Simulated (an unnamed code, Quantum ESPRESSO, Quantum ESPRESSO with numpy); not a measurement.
# RbCl: band edges in two programs, part 3 of 4

Aim: do two plane-wave programs agree on the gap, masses and deformation potentials of RbCl?

Quantum ESPRESSO 7.5 and the unnamed code; DFT LDA, scalar-relativistic, plane waves, PseudoDojo stringent norm-conserving pseudopotentials (the session's first sound run).

So far, hole density-of-states mass at 300 K (m_e): step 5 (transport from the interpolated bands, Quantum ESPRESSO) 4.81. Also gap on the ground-state mesh (eV): step 2 (ground state, Quantum ESPRESSO) 5.10.

## (6) Deformation potentials, Quantum ESPRESSO

Levels of different cells share no zero. Differences between bands need none; single edges are taken against the potential at the nuclei and a deep semicore band.

Numbers from this step:

```yaml
bulk_modulus: 27.1 GPa
conduction_volume_potential: -3.915 eV, from the deepest semicore band
valence_volume_potential: 1.541 eV, from the deepest semicore band
c11: 53 GPa
c12: 14 GPa
c44: 13.5 GPa
effective_acoustic_potentials: 3.91 eV, electrons, as the scattering model takes them: the volume part, with a shear part where a uniaxial potential or b and d were obtained; below cubic symmetry the r.m.s. over the strain directions that were run, each counted once
volume_deformation_potential_of_the_gap: -5.456 eV, dE_gap/dlnV
pressure_coefficient_of_the_gap: 201.6 meV/GPa
```

Central differences at +-0.01; hydro per unit volume strain; trig: xy = yz = xz; mean over a degenerate set; potential at the nuclei: smooth potential under a Gaussian of 0.2 Å, mean over atoms; neither reference gives absolute potentials. Deformation, by row:

| strain | band | point | kx (Å⁻¹) | ky (Å⁻¹) | kz (Å⁻¹) | dE/d(strain), from the electrostatic potential at the nuclei (eV) | the same from the deepest semicore band (eV) | lowest branch less the mean (eV) | highest branch less the mean (eV) |
| --- | --- | --- | --- | --- | --- | --- | --- | --- | --- |
| hydro | conduction | Γ | 0 | 0 | 0 | -4.651 | -3.915 | - | - |
| hydro | valence | M | 0 | -0.83 | -0.83 | 0.805 | 1.541 | - | - |
| zz | conduction | Γ | 0 | 0 | 0 | -4.639 | -3.9 | - | - |
| zz | valence | M | 0 | -0.83 | -0.83 | 2.355 | 3.094 | - | - |
| zz | valence | M | -0.83 | -0.83 | 0 | -2.307 | -1.568 | - | - |
| trig | conduction | Γ | 0 | 0 | 0 | 0.036 | 0.034 | - | - |
| trig | valence | M | 0 | -0.83 | -0.83 | -0.011 | -0.013 | - | - |

One per cent more volume, by uniform scaling, moves the gap of 5.10 eV by -55 meV.

## (7) Zone-centre phonons and dielectric response, Quantum ESPRESSO

Polar scattering is set by the two dielectric constants and the longitudinal optical modes, which linear response at the zone centre gives.

This step: DFT LDA, scalar-relativistic, plane waves, PseudoDojo stringent norm-conserving pseudopotentials (Quantum ESPRESSO 7.5).

File ph.in:

```
phonons
 &inputph
    prefix='x',
    outdir='./tmp',
    fildyn='g.dyn',
    tr2_ph=1.0d-16,
    epsil=.true.,
 /
0.000000000 0.000000000 0.000000000
```

File scf.in:

```
 &control
    calculation='scf',
    prefix='x',
    outdir='./tmp',
    pseudo_dir='./pseudo',
    tprnfor=.true.,
    tstress=.true.,
 /
 &system
    ibrav=0,
    nat=2,
    ntyp=2,
    ecutwfc=56.0,
    occupations='fixed',
    nbnd=10,
 /
 &electrons
    conv_thr=1.0d-12,
    mixing_beta=0.7,
    electron_maxstep=100,
 /
ATOMIC_SPECIES
 Rb     85.4678  Rb.upf
 Cl     35.4500  Cl.upf
CELL_PARAMETERS angstrom
     3.784861856    0.000000000    0.000000000
     0.000000000    3.784861856    0.000000000
     0.000000000    0.000000000    3.784861856
ATOMIC_POSITIONS crystal
 Rb     0.000000000   0.000000000   0.000000000
 Cl     0.500000000   0.500000000   0.500000000
K_POINTS automatic
 6 6 6 0 0 0
```

Run with:

```console
OMP_NUM_THREADS=1 mpirun -n 4 ph.x -nk 4 -in ph.in > ph.out
```

The log of the run:

```text
[banner, memory and clock lines left out]
Program PHONON v.7.5

     ./tmp/x.save/

     IMPORTANT: XC functional enforced from input :
     Exchange-correlation= PW
                           (   1   4   0   0   0   0   0)
     Any further DFT definition will be discarded
     Please, verify this is what you really want

     G-vector sticks info

     Reading collected, re-writing distributed wavefunctions in ./tmp/

     Number and degeneracy of irreps per q-point
       N         xq(1)         xq(2)         xq(3)   N irreps
       1   0.000000000   0.000000000   0.000000000       2
        3   3

     Calculation of q =    0.0000000   0.0000000   0.0000000

     phonons

     bravais-lattice index     =            0
     lattice parameter (alat)  =       7.1524  a.u.
     unit-cell volume          =     365.8868 (a.u.)^3
     number of atoms/cell      =            2
     number of atomic types    =            2
     kinetic-energy cut-off    =      56.0000  Ry
     charge density cut-off    =     224.0000  Ry
     convergence threshold     =      1.0E-16
     beta                      =       0.7000
     number of iterations used =            4
     Exchange-correlation= PW
                           (   1   4   0   0   0   0   0)

     celldm(1)=    7.15235  celldm(2)=    0.00000  celldm(3)=    0.00000
     celldm(4)=    0.00000  celldm(5)=    0.00000  celldm(6)=    0.00000

     crystal axes: (cart. coord. in units of alat)
               a(1) = (  1.0000  0.0000  0.0000 )
               a(2) = (  0.0000  1.0000  0.0000 )
               a(3) = (  0.0000  0.0000  1.0000 )

     reciprocal axes: (cart. coord. in units 2 pi/alat)
               b(1) = (  1.0000  0.0000  0.0000 )
               b(2) = (  0.0000  1.0000  0.0000 )
               b(3) = (  0.0000  0.0000  1.0000 )

     Atoms inside the unit cell:

     Cartesian axes

     site n.  atom      mass           positions (alat units)
        1  Rb     85.4678   tau(    1) = (    0.00000    0.00000    0.00000  )
        2  Cl     35.4500   tau(    2) = (    0.50000    0.50000    0.50000  )

     Computing dynamical matrix for
                    q = (   0.0000000   0.0000000   0.0000000 )

     49 Sym.Ops. (with q -> -q+G )

     G cutoff =  290.2593  (  20719 G-vectors)     FFT grid: ( 36, 36, 36)
     number of k points=    20
                       cart. coord. in units 2pi/alat
        k(    1) = (   0.0000000   0.0000000   0.0000000), wk =   0.0092593
        k(    2) = (   0.0000000   0.0000000   0.1666667), wk =   0.0555556
        k(    3) = (   0.0000000   0.0000000   0.3333333), wk =   0.0555556
        k(    4) = (   0.0000000   0.0000000  -0.5000000), wk =   0.0277778
        k(    5) = (   0.0000000   0.1666667   0.1666667), wk =   0.1111111
        k(    6) = (   0.0000000   0.1666667   0.3333333), wk =   0.2222222
        k(    7) = (   0.0000000   0.1666667  -0.5000000), wk =   0.1111111
        k(    8) = (   0.0000000   0.3333333   0.3333333), wk =   0.1111111
        k(    9) = (   0.0000000   0.3333333  -0.5000000), wk =   0.1111111
        k(   10) = (   0.0000000  -0.5000000  -0.5000000), wk =   0.0277778
        k(   11) = (   0.1666667   0.1666667   0.1666667), wk =   0.0740741
        k(   12) = (   0.1666667   0.1666667   0.3333333), wk =   0.2222222
        k(   13) = (   0.1666667   0.1666667  -0.5000000), wk =   0.1111111
        k(   14) = (   0.1666667   0.3333333   0.3333333), wk =   0.2222222
        k(   15) = (   0.1666667   0.3333333  -0.5000000), wk =   0.2222222
        k(   16) = (   0.1666667  -0.5000000  -0.5000000), wk =   0.0555556
        k(   17) = (   0.3333333   0.3333333   0.3333333), wk =   0.0740741
        k(   18) = (   0.3333333   0.3333333  -0.5000000), wk =   0.1111111
        k(   19) = (   0.3333333  -0.5000000  -0.5000000), wk =   0.0555556
        k(   20) = (  -0.5000000  -0.5000000  -0.5000000), wk =   0.0092593

     PseudoPot. # 1 for Rb read from file:
     ./pseudo/Rb.upf
     Pseudo is Norm-conserving + core correction, Zval =  9.0
     Using radial grid of 2226 points,  6 beta functions with:
                l(1) =   0
                l(2) =   0
                l(3) =   1
                l(4) =   1
                l(5) =   2
                l(6) =   2

     PseudoPot. # 2 for Cl read from file:
     ./pseudo/Cl.upf
     Pseudo is Norm-conserving + core correction, Zval =  7.0
     Using radial grid of 1016 points,  6 beta functions with:
                l(1) =   0
                l(2) =   0
                l(3) =   1
                l(4) =   1
                l(5) =   2
                l(6) =   2

     Mode symmetry, O_h (m-3m)  point group:

     Electric field:
     Dielectric constant
     Born effective charges as d Force / d E

     Atomic displacements:
     There are    2 irreducible representations

     Representation     1      3 modes -  To be done

     Representation     2      3 modes -  To be done

     Alpha used in Ewald sum =   2.2000

     Electric Fields Calculation

      thresh= 1.000E-02 alpha_mix =  0.700 |ddv_scf|^2 =  1.739E-07

      thresh= 4.170E-05 alpha_mix =  0.700 |ddv_scf|^2 =  2.204E-08

      thresh= 1.484E-05 alpha_mix =  0.700 |ddv_scf|^2 =  4.413E-10

      thresh= 2.101E-06 alpha_mix =  0.700 |ddv_scf|^2 =  1.645E-11

      thresh= 4.056E-07 alpha_mix =  0.700 |ddv_scf|^2 =  5.329E-13

      thresh= 7.300E-08 alpha_mix =  0.700 |ddv_scf|^2 =  1.065E-15

      thresh= 3.263E-09 alpha_mix =  0.700 |ddv_scf|^2 =  5.019E-17

     End of electric fields calculation

          Dielectric constant in cartesian axis

          (       2.908279948       0.000000000       0.000000000 )
          (       0.000000000       2.908279948       0.000000000 )
          (       0.000000000       0.000000000       2.908279948 )

          Effective charges (d Force / dE) in cartesian axis without acoustic sum rule applied (asr)

           atom    1  Rb    Mean Z*:        1.23471
      Ex  (        1.23471        0.00000        0.00000 )
      Ey  (        0.00000        1.23471        0.00000 )
      Ez  (        0.00000        0.00000        1.23471 )
           atom    2  Cl    Mean Z*:       -1.23624
      Ex  (       -1.23624        0.00000        0.00000 )
      Ey  (        0.00000       -1.23624        0.00000 )
      Ez  (        0.00000        0.00000       -1.23624 )

          Effective charges Sum: Mean:       -0.00153
             -0.00153        0.00000        0.00000
              0.00000       -0.00153        0.00000
              0.00000        0.00000       -0.00153

          Effective charges (d Force / dE) in cartesian axis with asr applied:
           atom    1  Rb    Mean Z*:        1.23547
      E*x (        1.23547        0.00000        0.00000 )
      E*y (        0.00000        1.23547        0.00000 )
      E*z (        0.00000        0.00000        1.23547 )
           atom    2  Cl    Mean Z*:       -1.23547
      E*x (       -1.23547        0.00000        0.00000 )
      E*y (        0.00000       -1.23547        0.00000 )
      E*z (        0.00000        0.00000       -1.23547 )

     Representation #   1 modes #   1   2   3

     Self-consistent Calculation

      thresh= 1.000E-02 alpha_mix =  0.700 |ddv_scf|^2 =  5.329E-07

      thresh= 7.300E-05 alpha_mix =  0.700 |ddv_scf|^2 =  1.030E-07

      thresh= 3.210E-05 alpha_mix =  0.700 |ddv_scf|^2 =  6.028E-10

      thresh= 2.455E-06 alpha_mix =  0.700 |ddv_scf|^2 =  1.334E-11

      thresh= 3.652E-07 alpha_mix =  0.700 |ddv_scf|^2 =  8.867E-13

      thresh= 9.416E-08 alpha_mix =  0.700 |ddv_scf|^2 =  1.253E-15

      thresh= 3.540E-09 alpha_mix =  0.700 |ddv_scf|^2 =  5.979E-17

     End of self-consistent calculation

     Convergence has been achieved

     Representation #   2 modes #   4   5   6

     Self-consistent Calculation

      thresh= 1.000E-02 alpha_mix =  0.700 |ddv_scf|^2 =  6.245E-07

      thresh= 7.903E-05 alpha_mix =  0.700 |ddv_scf|^2 =  8.384E-08

      thresh= 2.896E-05 alpha_mix =  0.700 |ddv_scf|^2 =  1.084E-09

      thresh= 3.292E-06 alpha_mix =  0.700 |ddv_scf|^2 =  4.231E-11

      thresh= 6.505E-07 alpha_mix =  0.700 |ddv_scf|^2 =  6.752E-13

      thresh= 8.217E-08 alpha_mix =  0.700 |ddv_scf|^2 =  1.097E-15

      thresh= 3.312E-09 alpha_mix =  0.700 |ddv_scf|^2 =  5.458E-17

     End of self-consistent calculation

     Convergence has been achieved

     Number of q in the star =    1
     List of q in the star:
          1   0.000000000   0.000000000   0.000000000

          Dielectric constant in cartesian axis

          (       2.908279948       0.000000000       0.000000000 )
          (       0.000000000       2.908279948       0.000000000 )
          (       0.000000000       0.000000000       2.908279948 )

          Effective charges (d Force / dE) in cartesian axis without acoustic sum rule applied (asr)

           atom    1  Rb    Mean Z*:        1.23471
      Ex  (        1.23471        0.00000        0.00000 )
      Ey  (        0.00000        1.23471        0.00000 )
      Ez  (        0.00000        0.00000        1.23471 )
           atom    2  Cl    Mean Z*:       -1.23624
      Ex  (       -1.23624        0.00000        0.00000 )
      Ey  (        0.00000       -1.23624        0.00000 )
      Ez  (        0.00000        0.00000       -1.23624 )

          Effective charges Sum: Mean:       -0.00153
             -0.00153        0.00000        0.00000
              0.00000       -0.00153        0.00000
              0.00000        0.00000       -0.00153

          Effective charges (d Force / dE) in cartesian axis with asr applied:
           atom    1  Rb    Mean Z*:        1.23547
      E*x (        1.23547        0.00000        0.00000 )
      E*y (        0.00000        1.23547        0.00000 )
      E*z (        0.00000        0.00000        1.23547 )
           atom    2  Cl    Mean Z*:       -1.23547
      E*x (       -1.23547        0.00000        0.00000 )
      E*y (        0.00000       -1.23547        0.00000 )
      E*z (        0.00000        0.00000       -1.23547 )

     Diagonalizing the dynamical matrix

     q = (    0.000000000   0.000000000   0.000000000 )

 **************************************************************************
     freq (    1) =       0.133947 [THz] =       4.468004 [cm-1]
     freq (    2) =       0.133947 [THz] =       4.468004 [cm-1]
     freq (    3) =       0.133947 [THz] =       4.468004 [cm-1]
     freq (    4) =       3.601268 [THz] =     120.125384 [cm-1]
     freq (    5) =       3.601268 [THz] =     120.125384 [cm-1]
     freq (    6) =       3.601268 [THz] =     120.125384 [cm-1]
 **************************************************************************

     Mode symmetry, O_h (m-3m)  point group:

     freq (   1-   3) =          4.5  [cm-1]   --> T_1u G_15  G_4- I
     freq (   4-   6) =        120.1  [cm-1]   --> T_1u G_15  G_4- I
```

Numbers from this step:

```yaml
gamma_frequencies: 4.47, 4.47, 4.47, 120.1, 120.1, 120.1 cm⁻¹ (negative: imaginary), no sum rule, no LO-TO term
gamma_symmetry: T_1u G_15 G_4- I, T_1u G_15 G_4- I, T_1u G_15 G_4- I, T_1u G_15 G_4- I, T_1u G_15 G_4- I, T_1u G_15 G_4- I
```

ε∞:

```
2.91 0.00 0.00
0.00 2.91 0.00
0.00 0.00 2.91
```

Born charge (rows field, columns displacement), before the sum rule (e), principal values of the symmetric part by kind of site:

| atom | atoms with these values | low | middle | high | mean |
| --- | --- | --- | --- | --- | --- |
| Rb1 | 1 | 1.23 | 1.23 | 1.23 | 1.23 |
| Cl2 | 1 | -1.24 | -1.24 | -1.24 | -1.24 |

In full for Cl2:

```
-1.24  0.00  0.00
 0.00 -1.24  0.00
 0.00  0.00 -1.24
```

Normalised displacements of the dynamical-matrix file; no sum rule. The modes at Γ (shares of kinetic energy by element, %):

| mode | frequency (cm⁻¹) | symmetry | Rb % | Cl % |
| --- | --- | --- | --- | --- |
| 1 | 4.5 | T_1u G_15 G_4- I | 71 | 29 |
| 2 | 4.5 | T_1u G_15 G_4- I | 71 | 29 |
| 3 | 4.5 | T_1u G_15 G_4- I | 71 | 29 |
| 4 | 120.1 | T_1u G_15 G_4- I | 29 | 71 |
| 5 | 120.1 | T_1u G_15 G_4- I | 29 | 71 |
| 6 | 120.1 | T_1u G_15 G_4- I | 29 | 71 |

Displacements in mode 5 (120.1 cm⁻¹), the largest set to 1:
```
Rb1  0.00  0.00 -0.41
Cl2  0.00  0.00  1.00
```

The ε∞ is isotropic, 2.91. Mean Born charge (rows field, columns displacement), before the sum rule: Rb1 1.23, Cl2 -1.24 e.

## (8) Modes, infrared intensities and the static constant, Quantum ESPRESSO

The dynamical matrix is diagonalised with the sum rule, and the modes' dipoles give the ionic part of the static constant.

File dynmat.in:

```
 &input
    fildyn='g.dyn',
    asr='simple',
    fileig='dynmat.eig',
    lperm=.true.,
 /
```

Run with:

```console
dynmat.x -in dynmat.in > dynmat.out
```

The log of the run:

```text
[banner, memory and clock lines left out]
Program DYNMAT v.7.5

     Reading Dynamical Matrix from file g.dyn
     ...Force constants read
     ...epsilon and Z* read
     A direction for q was not specified:TO-LO splitting will be absent

     Polarizability (A^3 units)
     multiply by 0.611212 for Clausius-Mossotti correction
         8.233459    0.000000    0.000000
         0.000000    8.233459    0.000000
         0.000000    0.000000    8.233459

     IR activities are in (D/A)^2/amu units

# mode   [cm-1]    [THz]      IR
    1     -0.00   -0.0000    0.0000
    2     -0.00   -0.0000    0.0000
    3      0.00    0.0000    0.0000
    4    120.00    3.5975    1.4054
    5    120.00    3.5975    1.4054
    6    120.00    3.5975    1.4054

Electronic dielectric permittivity tensor (relative, adimensional)
         2.908280    0.000000    0.000000
         0.000000    2.908280    0.000000
         0.000000    0.000000    2.908280

 ... with zone-center polar mode contributions
         6.747575    0.000000    0.000000
         0.000000    6.747575    0.000000
         0.000000    0.000000    6.747575
```

This step gave:

```
frequencies : 0, 0, 0, 120, 120, 120 cm⁻¹
```

Unit eigenvectors of the mass-weighted matrix after the sum rule; no LO-TO term. The modes at Γ (shares of kinetic energy by element, %):

| mode | frequency (cm⁻¹) | symmetry | Rb % | Cl % |
| --- | --- | --- | --- | --- |
| 1 | 0.0 | T_1u G_15 G_4- I | 71 | 29 |
| 2 | 0.0 | T_1u G_15 G_4- I | 71 | 29 |
| 3 | 0.0 | T_1u G_15 G_4- I | 71 | 29 |
| 4 | 120.0 | T_1u G_15 G_4- I | 29 | 71 |
| 5 | 120.0 | T_1u G_15 G_4- I | 29 | 71 |
| 6 | 120.0 | T_1u G_15 G_4- I | 29 | 71 |

Each mode apart, no LO-TO term. Lines of the infrared spectrum (strongest = 100):

| position (cm⁻¹) | lines merged | label | IR intensity, relative |
| --- | --- | --- | --- |
| 120 | 3 | T_1u G_15 G_4- I | 100 |

ε₀ (ions relaxed, fixed cell):

```
6.75 0.00 0.00
0.00 6.75 0.00
0.00 0.00 6.75
```

The highest mode in this list at Γ, 120.0 cm⁻¹, is mostly motion of Cl (71 % of the kinetic energy). The infrared spectrum is led by the line at 120 cm⁻¹ (T_1u G_15 G_4- I).

[end of part 3 of 4]

[Launcher and loader lines and one remark on files are left out of these logs.]

[Logs are printed without paths, hosts, clocks, repeated set-up lines and the standing remarks that a program may print on its own settings, such as how far it seeks lower states.]

[Hosts, paths, dates, database ids (printed as entryN), source tags and the programs' standing remarks are cut or masked in the printed files.]
